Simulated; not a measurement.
# C (Fd-3m): Au_C, q = −1

Wanted: the geometry of Au_C at charge −1 in C (Fd-3m), and the states that it brings. We take a cell of 128 host atoms with 1 C taken out and 1 Au put in.

Method: plane-wave PAW DFT, PBEsol; relaxation and single points of a defect supercell at fixed charge in a uniform background.

## 1. The starting structure

The cell holds 128 atoms: 127 C and 1 Au. Its edges and angles: a = 10.052 Å, b = 10.052 Å, c = 10.052 Å, α = 60.0°, β = 60.0°, γ = 60.0°. It derives from C (space group Fd-3m). Nearest the centre at fractional (0.500, 0.500, 0.500): Au85 at 0.00 Å, C86 at 1.54 Å, C54 at 1.54 Å, C78 at 1.54 Å, C84 at 1.54 Å, C53 at 2.51 Å, C55 at 2.51 Å, C83 at 2.51 Å. The cell carries charge −1.

The host's dielectric constants go in as inputs: 5.87 for the electrons alone, 5.87 with the ions, from a response run on this crystal (DFPT, PBEsol) at that run's own cell.

The cell's shortest repeat is 10.1 Å.

Spin is on, and the cell's moment is fixed at 2 μB.

## 2. Geometry, PBEsol

Each atom starts 0.05 Å or so off its site in a random direction: a symmetric start keeps its symmetry, and would miss off-centre moves and Jahn–Teller distortions. Forces are taken at one point at (¼, ¼, ¼). The cell holds 1 electron more than the neutral one, with a uniform background that keeps it neutral on the whole. The moment is locked at 2 μB to get this spin state; other moments, where tried, are runs of their own.

The input, qm1_M2.relax/input.yaml:

```yaml
crystal:
  lattice:
    - [0.0, 1.77688093, 1.77688093]
    - [1.77688093, 0.0, 1.77688093]
    - [1.77688093, 1.77688093, 0.0]
  atoms:
    - { symbol: C, position: [0.0, 0.0, 0.0] }
    - { symbol: C, position: [0.25, 0.25, 0.25] }
  supercell: [4, 4, 4]
  defects: [{ substitution: { at: 84, symbol: Au } }]
total_charge: -1
basis:
  ecutwfc: 420
  xc_grid: 2
hamiltonian:
  xc: pbesol
  pseudopotentials: { kind: paw, paw: { folder: soft_1 }, xc_functional: pbe }
kpoints:
  mp_grid: { grid: [1, 1, 1], shift: [0.25, 0.25, 0.25] }
magnetization:
  spin_polarized: true
  initial_magnetization: 2
  spin_locking: { lock_magnetization: hard }
scf:
  occupations: { method: fixed }
  max_iter: 80
output:
  forces: true
  charged_corrections: { epsilon: 5.87, static_epsilon: 5.87 }
relax:
  f_tol: 0.02
  max_steps: 80
  random_displacement: { amplitude: 0.05, seed: 7940 }
checkpoint:
  write: "../qm1_M2.relax.run"
  compress: false
  write_wavefunctions: true
  write_every: 100000
```

Started as:

```bash
$ dft run input.yaml --threads 4 --pin off --max-ram 7536MiB --backend cpu --events-out ev --progress --plain --runs-dir out
```

Numbers of over 12 decimals in the logs are rounded to 6 here.

Output:

```text
[... repeated set-up lines and file paths are left out, and long positions are rounded to six places ...]
Engine: dft, x86_64-unknown-linux-gnu
Pseudopotentials: kind: paw
Pseudopotential: C, paw, valence charge 4, recommended cutoff 420 eV (normal), soft_1/C.paw
Pseudopotential: Au, paw, valence charge 19, recommended cutoff 420 eV (normal), soft_1/Au.paw
Functional definition: PBEsol
  exchange = pbesol_x
  correlation = pbesol_c
Crystal: 128 atoms, lattice volume = 718.100 Å³
Basis set: ecut = 420 eV, 14163 PW (Γ), exchange–correlation on 144×144×144 points (8 copies of the dense FFT grid, shifted against one another)
Bands: 393, of which v1, the nominal top of the filled ones, is band 264 counted from 1 (263 counted from 0)
Symmetry: 1 space group operations
k-points: 1
Non-local potential: C, projectors of the file, l = 0: 2, l = 1: 2, l = 2: 1
Non-local potential: Au, projectors of the file, l = 0: 3, l = 1: 2, l = 2: 2, l = 3: 1
PAW form: soft (Blöchl's): semilocal exchange-correlation on the pseudo side does not see the compensation charge
PAW frozen core: C, regenerated for the run's functional, and the local potential with it (the file was generated under x = pbe(κ = 0.804, μ = 0.219515), c = pbe(β = 0.066725))
PAW frozen core: Au, regenerated for the run's functional, and the local potential with it (the file was generated under x = pbe(κ = 0.804, μ = 0.219515), c = pbe(β = 0.066725))
PAW one-centre angular grid: C, 110 points (default); XC on 64 Gauss nodes
PAW one-centre angular grid: Au, 590 points (default); XC on 64 Gauss nodes
Initial density: superposition of atomic densities (chi_scale 0.1, normalization cell)
Starting moments: Σ|m| = 2 μB on 128 of 128 sites
Initial wavefunctions: pseudopotential atomic-orbital guess
Functional: x = pbesol(κ = 0.804, μ = 0.123457), c = pbesol(β = 0.046)
SCF iter   1: F=—  HF=-44317.277679 eV  |F-HF|=—  |Δ(HF+E_count)|=         —  Δρ=7.47e-2 (↑7.34e-2 ↓7.47e-2)  dr2=1.25e2  dr2_m=6.93e-2  M=2.000 μB ∫|m|=2.000 μB  β_m=0.30  ethr=3.10e-3  ⟨swp⟩=4.0  Hψ=2656  notcnv=0  defer=238
preconditioner: auto → Resta (q_TF=auto, 2.592 Å⁻¹)  ε∞=4.4  [insulator: Δε(μ)=0.070 eV  Ē_g=17.218 eV  n_scr=180 (ndim 8)  ℏωp=31.6 eV  f_vac=0.000  ε∞_Penn≈4.4]
spin=Collinear: Resta preconditioning applied to the charge; magnetization (m = ρ↑ − ρ↓) channel mixes plain (no charge-response kernel on spin).
SCF iter   2: F=—  HF=-44294.662632 eV  |F-HF|=—  |Δ(HF+E_count)|=    2.26e1  Δρ=5.23e-2 (↑5.17e-2 ↓5.23e-2)  dr2=5.58e1  dr2_m=1.32e-1  M=2.000 μB ∫|m|=2.009 μB  β_m=0.59  ethr=3.10e-3  ⟨swp⟩=4.0  Hψ=1346  notcnv=0  defer=247
SCF iter   3: F=—  HF=-44274.845245 eV  |F-HF|=—  |Δ(HF+E_count)|=    1.98e1  Δρ=1.39e-2 (↑1.39e-2 ↓1.32e-2)  dr2=8.08e0  dr2_m=6.57e-2  M=2.000 μB ∫|m|=2.031 μB  β_m=0.57  ethr=3.10e-3  ⟨swp⟩=2.5  Hψ=1347  notcnv=0  defer=249
SCF iter   4: F=—  HF=-44273.287429 eV  |F-HF|=—  |Δ(HF+E_count)|=    1.56e0  Δρ=4.48e-3 (↑3.55e-3 ↓4.48e-3)  dr2=3.28e-1  dr2_m=2.13e-2  M=2.000 μB ∫|m|=2.058 μB  β_m=0.66  ethr=1.53e-3  ⟨swp⟩=3.0  Hψ=1350  notcnv=0  defer=252
SCF iter   5: F=—  HF=-44273.364074 eV  |F-HF|=—  |Δ(HF+E_count)|=   7.66e-2  Δρ=4.18e-3 (↑1.57e-3 ↓4.18e-3)  dr2=1.98e-1  dr2_m=2.03e-2  M=2.000 μB ∫|m|=2.048 μB  β_m=0.58  ethr=6.21e-5  ⟨swp⟩=3.0  Hψ=1340  notcnv=0  defer=254
SCF iter   6: F=—  HF=-44273.360958 eV  |F-HF|=—  |Δ(HF+E_count)|=   3.12e-3  Δρ=1.03e-3 (↑7.56e-4 ↓1.03e-3)  dr2=1.05e-2  dr2_m=9.14e-4  M=2.000 μB ∫|m|=2.048 μB  β_m=0.68  ethr=3.75e-5  ⟨swp⟩=3.0  Hψ=882  notcnv=0  defer=254
SCF iter   7: F=—  HF=-44273.366690 eV  |F-HF|=—  |Δ(HF+E_count)|=   5.73e-3  Δρ=2.00e-4 (↑1.35e-4 ↓2.00e-4)  dr2=4.53e-4  dr2_m=5.31e-5  M=2.000 μB ∫|m|=2.047 μB  β_m=0.75  ethr=1.99e-6  ⟨swp⟩=2.0  Hψ=1012  notcnv=0  defer=254
SCF iter   8: F=—  HF=-44273.366177 eV  |F-HF|=—  |Δ(HF+E_count)|=   5.13e-4  Δρ=9.28e-5 (↑3.26e-5 ↓9.28e-5)  dr2=7.18e-5  dr2_m=1.41e-5  M=2.000 μB ∫|m|=2.048 μB  β_m=0.84  ethr=8.59e-8  ⟨swp⟩=2.5  Hψ=1315  notcnv=0  defer=247
SCF iter   9: F=—  HF=-44273.366188 eV  |F-HF|=—  |Δ(HF+E_count)|=   1.10e-5  Δρ=1.97e-5 (↑8.30e-6 ↓1.97e-5)  dr2=3.56e-6  dr2_m=8.02e-7  M=2.000 μB ∫|m|=2.048 μB  β_m=0.84  ethr=1.89e-9  ⟨swp⟩=2.0  Hψ=2392  notcnv=0
SCF iter  10: F=—  HF=-44273.366188 eV  |F-HF|=—  |Δ(HF+E_count)|=   2.57e-7  Δρ=8.64e-6 (↑2.46e-6 ↓8.64e-6)  dr2=5.50e-7  dr2_m=1.52e-7  M=2.000 μB ∫|m|=2.048 μB  β_m=0.86  ethr=6.74e-10  ⟨swp⟩=3.5  Hψ=1536  notcnv=0
SCF iter  11: F=-44273.366188 eV  HF=-44273.366188 eV  |F-HF|=6.16e-8  |Δ(HF+E_count)|=   2.05e-8  Δρ=3.60e-6 (↑8.41e-7 ↓3.60e-6)  dr2=1.05e-7  dr2_m=2.41e-8  M=2.000 μB ∫|m|=2.048 μB  ethr=1.04e-10  ⟨swp⟩=2.5  Hψ=1325  notcnv=0
SCF 1 converged in 11 iterations: F = -44273.366188 eV  dr2 = 1.05e-7
  greatest PAW one-centre occupation: 1.003 electrons in one spin orbital (limit 2), on the Au atom at site 84 (counted from 0), in its partial waves of l = 1
relax step   1: F+E_penalty+E_count = -44273.36618828 eV  Δ(F+E_penalty+E_count) = +0.000e0 eV  max|allowed force component| = 2.494e1 eV/Å  Δτ_max = 0.0000 Å  (11 SCF iters, dr2 threshold 1.00e-5 eV, accepted)
[... the SCF cycles and remarks between the steps are left out from here to the last step ...]
relax step   2: F+E_penalty+E_count = -44293.47088292 eV  Δ(F+E_penalty+E_count) = -2.010e1 eV  max|allowed force component| = 8.464e0 eV/Å  Δτ_max = 0.1949 Å  (7 SCF iters, dr2 threshold 1.00e-4 eV, accepted)
relax step   3: F+E_penalty+E_count = -44299.94886151 eV  Δ(F+E_penalty+E_count) = -6.478e0 eV  max|allowed force component| = 1.458e0 eV/Å  Δτ_max = 0.2000 Å  (7 SCF iters, dr2 threshold 1.00e-4 eV, accepted)
relax step   4: F+E_penalty+E_count = -44299.91502961 eV  Δ(F+E_penalty+E_count) = +3.383e-2 eV  max|allowed force component| = 1.557e0 eV/Å  Δτ_max = 0.2000 Å  (6 SCF iters, dr2 threshold 1.00e-4 eV, rejected (line search))
relax step   5: F+E_penalty+E_count = -44300.21220040 eV  Δ(F+E_penalty+E_count) = -2.633e-1 eV  max|allowed force component| = 2.127e-1 eV/Å  Δτ_max = 0.0954 Å  (9 SCF iters, accepted)
relax step   6: F+E_penalty+E_count = -44300.17761428 eV  Δ(F+E_penalty+E_count) = +3.459e-2 eV  max|allowed force component| = 5.837e-1 eV/Å  Δτ_max = 0.0473 Å  (7 SCF iters, dr2 threshold 2.83e-6 eV, rejected (line search))
relax step   7: F+E_penalty+E_count = -44300.22232460 eV  Δ(F+E_penalty+E_count) = -1.012e-2 eV  max|allowed force component| = 8.964e-2 eV/Å  Δτ_max = 0.0131 Å  (8 SCF iters, accepted)
relax step   8: F+E_penalty+E_count = -44300.19238070 eV  Δ(F+E_penalty+E_count) = +2.994e-2 eV  max|allowed force component| = 5.188e-1 eV/Å  Δτ_max = 0.0500 Å  (8 SCF iters, dr2 threshold 5.02e-7 eV, rejected (line search))
relax step   9: F+E_penalty+E_count = -44300.22401054 eV  Δ(F+E_penalty+E_count) = -1.686e-3 eV  max|allowed force component| = 3.392e-2 eV/Å  Δτ_max = 0.0124 Å  (8 SCF iters, accepted)
SCF iter   1: F=—  HF=-44300.224906 eV  |F-HF|=—  |Δ(HF+E_count)|=         —  Δρ=1.38e-4 (↑8.82e-5 ↓1.38e-4)  dr2=2.52e-4  dr2_m=1.76e-5  M=2.000 μB ∫|m|=2.191 μB  β_m=0.30  ethr=4.14e-7  ⟨swp⟩=5.0  Hψ=1464  notcnv=0  defer=254
SCF iter   2: F=—  HF=-44300.224873 eV  |F-HF|=—  |Δ(HF+E_count)|=   3.34e-5  Δρ=9.08e-5 (↑6.03e-5 ↓9.08e-5)  dr2=9.22e-5  dr2_m=8.31e-6  M=2.000 μB ∫|m|=2.191 μB  β_m=0.55  ethr=4.78e-8  ⟨swp⟩=2.0  Hψ=818  notcnv=0  defer=241
SCF iter   3: F=—  HF=-44300.224157 eV  |F-HF|=—  |Δ(HF+E_count)|=   7.16e-4  Δρ=1.83e-5 (↑1.20e-5 ↓1.83e-5)  dr2=2.60e-6  dr2_m=5.27e-7  M=2.000 μB ∫|m|=2.191 μB  β_m=0.64  ethr=1.75e-8  ⟨swp⟩=2.0  Hψ=982  notcnv=0  defer=241
SCF iter   4: F=—  HF=-44300.224157 eV  |F-HF|=—  |Δ(HF+E_count)|=   2.32e-8  Δρ=3.41e-6 (↑3.41e-6 ↓3.25e-6)  dr2=1.35e-7  dr2_m=3.55e-8  M=2.000 μB ∫|m|=2.191 μB  β_m=0.73  ethr=4.93e-10  ⟨swp⟩=2.5  Hψ=1074  notcnv=0  defer=241
iter 5 did not close the SCF: its close was put off for a magnetic moment that had not settled (scf_convergence_deferred on its scf_iter line)
SCF iter   5: F=-44300.224157 eV  HF=-44300.224157 eV  |F-HF|=3.57e-10  |Δ(HF+E_count)|=   3.55e-8  Δρ=1.05e-6 (↑8.15e-7 ↓1.05e-6)  dr2=8.83e-9  dr2_m=3.24e-9  M=2.000 μB ∫|m|=2.191 μB  β_m=0.87  ethr=1.89e-11  ⟨swp⟩=4.0  Hψ=1833  notcnv=0
SCF iter   6: F=-44300.224157 eV  HF=-44300.224157 eV  |F-HF|=8.29e-10  |Δ(HF+E_count)|=   4.10e-9  Δρ=2.32e-7 (↑2.15e-7 ↓2.32e-7)  dr2=1.15e-9  dr2_m=9.70e-11  M=2.000 μB ∫|m|=2.191 μB  ethr=1.67e-12  ⟨swp⟩=1.0  Hψ=1868  notcnv=0
SCF 10 converged in 6 iterations: F = -44300.224157 eV  dr2 = 1.15e-9
relax step  10: F+E_penalty+E_count = -44300.22415698 eV  Δ(F+E_penalty+E_count) = -1.464e-4 eV  max|allowed force component| = 1.066e-2 eV/Å  Δτ_max = 0.0020 Å  (6 SCF iters, accepted)
NSCF: frozen V_eff on 1 k-points
the band table was solved once a step of the walk had ended and its energy, with any forces and stress, was formed, with the checks that follow a solve (3598 applications of the Hamiltonian). They found nothing against the state; [...]
SCF converged after 6 iterations
Stability checked in part: among states of this total moment the steps that led to this state did not find it unstable. No probe was made; neither looks for a lower state of another moment (fixed_total_moment; see scf.lower_state_search)
Magnetization: 2.0000 μB (265.0000 up, 263.0000 down)
Absolute magnetization: 2.1942 μB (∫|ρ↑−ρ↓|, with the PAW one-centre terms)
Spin contamination: 0.0043 ħ² per cell (⟨S²⟩ above its minimum at these occupations)
Per-site moments (μB) at R_I (Å): [(-0.000110387, 0.634440), (0.000708756, 0.633978), (-7.776695428077858e-5, 0.633896), [... 125 left out ...]
Free energy (F): -44300.224157 eV
Harris-Foulkes:  -44300.224157 eV  (|F-HF|=8.29e-10)
Internal energy: -44300.224157 eV  (E = F + TS)
E sigma→0 (E₀):  -44300.224157 eV
Fermi energy:    16.556515 (↑ 16.426031, ↓ 16.556515) eV
--- Per-component energies (eV) ---
  E_band       = 2145.991574
  E_kinetic    = 12114.036525
  E_local      = -9640.318311  (includes V_loc(G=0)·N_el)
  E_nonlocal   = 3028.750513
  E_hartree    = 2905.568665
  E_xc         = -6272.506270
  E_vxc        = -7769.036842  (∫ρ·V_xc dr)
  E_paw        = -21800.059244  (= ΣΔE_a)
  E_vpaw       = -1398.580362  (= ΣTr[D̂ρ^β])
  E_aug_tail   = 0.004130  (compensation charges beyond the density's cutoff)
  E_ewald      = -24638.689453
  E_core_change = 2.989289  (= ΣΔE_core)
  E_smearing   = -0.000000  (= −TS)
  E_closure    = -0.000000  (closes the sum)
  E_deformation_potential = -22.235186  (in the stress; not in F)
  Σ components = -44300.224157   (vs F -44300.224157, Δ=0.00e0)
--- Forces (eV/Å), atoms counted from 1 ---
  atom   1  C      0.00042934     0.00044635     0.00048296
  atom   2  C      0.00089602     0.00055874     0.00085637
  [... 50 atoms left out ...]
  atom  53  C      0.00019869     0.00114803     0.00168044
  atom  54  C     -0.00662022     0.00118690     0.00272189
  atom  55  C     -0.00314344     0.00204583     0.00226408
  [... 5 atoms left out ...]
  atom  61  C     -0.00256836     0.00149274     0.00045776
  [... 16 atoms left out ...]
  atom  78  C     -0.00267993    -0.00763056    -0.00224338
  atom  79  C      0.00302255    -0.00397940     0.00334643
  [... 4 atoms left out ...]
  atom  84  C     -0.00230506    -0.00318518    -0.01066057
  atom  85  Au    -0.00397062     0.00058209    -0.00356908
  atom  86  C      0.00375899    -0.00078876    -0.00178392
  atom  87  C      0.00025070     0.00003359     0.00077454
  [... 41 atoms left out ...]
  max |Σ_I F_I| component: 5.47e-6 eV/Å
--- Charged-cell corrections in eV (Makov–Payne, q = -1.000 e, ε = 5.870) ---
  F (periodic)     = -44300.224157  (uncorrected; the corrections below are reported, never added to it)
  E_corr1          = +0.395605  (monopole, q²α_M/2εL)
  F Makov-Payne    = -44299.828552  (F + E_corr1; no measured alignment; for a localised charge, not one spread in a band: unchecked)
  no potential alignment in this run, which stands beside a crystal: run the host's input off dft write-host-input, and read the two finished runs by dft place-levels (neither reads a slab, a wire or a sheet, whose cell leaves a vacuum)
--- Band table (eV) ---
  k-point 0 ↑: bands = ["-91.6372", "-43.2038", "-43.2026", "-42.9848", [... 385 left out ...] "24.8171", "24.8534", "24.9147", "24.9192"]
  k-point 0 ↓: bands = ["-91.4409", "-42.9556", "-42.9550", "-42.8197", [... 385 left out ...] "24.8390", "24.8674", "24.9418", "24.9418"]
--- Relaxed structure (10 steps of the walk, 7 accepted, 0 SCFs on fresh bases) ---
  F+E_penalty+E_count = -44300.22415698 eV   max|allowed force component| = 1.066e-2 eV/Å
  atoms:
    - { symbol: C, position: [-0.000970, 0.000424, 0.000275] }
    - { symbol: C, position: [0.061600, 0.062993, 0.062845] }
    [... 50 atoms left out ...]
    - { symbol: C, position: [0.241566, 0.501553, 0.501406] }
    - { symbol: C, position: [0.270341, 0.575015, 0.574870] }
    - { symbol: C, position: [0.242962, 0.501476, 0.753628] }
    [... 5 atoms left out ...]
    - { symbol: C, position: [0.242965, 0.753779, 0.501324] }
    [... 16 atoms left out ...]
    - { symbol: C, position: [0.573615, 0.271853, 0.574876] }
    - { symbol: C, position: [0.500088, 0.244364, 0.753639] }
    [... 4 atoms left out ...]
    - { symbol: C, position: [0.573634, 0.575035, 0.271667] }
    - { symbol: Au, position: [0.502014, 0.503568, 0.503371] }
    - { symbol: C, position: [0.578730, 0.580027, 0.579879] }
    - { symbol: C, position: [0.501698, 0.503064, 0.755410] }
    [... 41 atoms left out ...]
```

Wall time 2.9 min (4 threads of Intel Xeon Platinum 8488C (Sapphire Rapids), shared host); peak memory 3.4 GiB; 11 min of CPU time.

The steps of the relaxation:

```
step  energy less that of the first step (eV)  largest force component (eV/Å)
   1                                   0.0000                         24.9362
   2                                 -20.1047                          8.4638
   3                                 -26.5827                          1.4583
   4                                 -26.5488                          1.5567
   5                                 -26.8460                          0.2127
   6                                 -26.8114                          0.5837
   7                                 -26.8561                          0.0896
   8                                 -26.8262                          0.5188
   9                                 -26.8578                          0.0339
  10                                 -26.8580                          0.0107
```

Relaxation steps 4, 6, 8 were tried and not accepted.

The atoms that moved most (Å, from the sites as typed, ahead of the random displacement, the mean shift of all atoms taken out):

```
atom      dx      dy      dz  length
 C86   0.242   0.242   0.242   0.419
 C54   0.170  -0.208  -0.208   0.340
 C84  -0.208  -0.208   0.171   0.340
 C78  -0.207   0.170  -0.207   0.339
C117   0.036   0.054   0.054   0.085
 C93   0.054   0.036   0.054   0.084
 C87   0.054   0.054   0.036   0.084
Au85   0.043   0.042   0.042   0.073
```

The largest force component ends at 0.0107 eV/Å, within the tolerance of 0.02 eV/Å. The energy fell by 26.86 eV, counted from the randomly displaced start.

Neighbours of Au85 at the end:

```
atom  distance (Å)
 C86         1.885
 C54         1.904
 C84         1.904
 C78         1.904
 C93         2.529
 C87         2.529
C117         2.530
 C61         2.561
 C55         2.561
 C91         2.562
 C79         2.562
C115         2.562
C109         2.562
```

[end of part 1 of 2]

[Logs are printed without paths, hosts, clocks, repeated set-up lines and the standing remarks that a program may print on its own settings, such as how far it seeks lower states.]

[Hosts, paths, dates, database ids (printed as entryN), source tags and the programs' standing remarks are cut or masked in the printed files.]

[A defect's name tells the site on which it was built; relaxed atoms can leave that site.]

[For some hosts the program warned that the k-mesh of the response run may be too coarse for force constants and the static dielectric constant; such warnings are not shown here.]
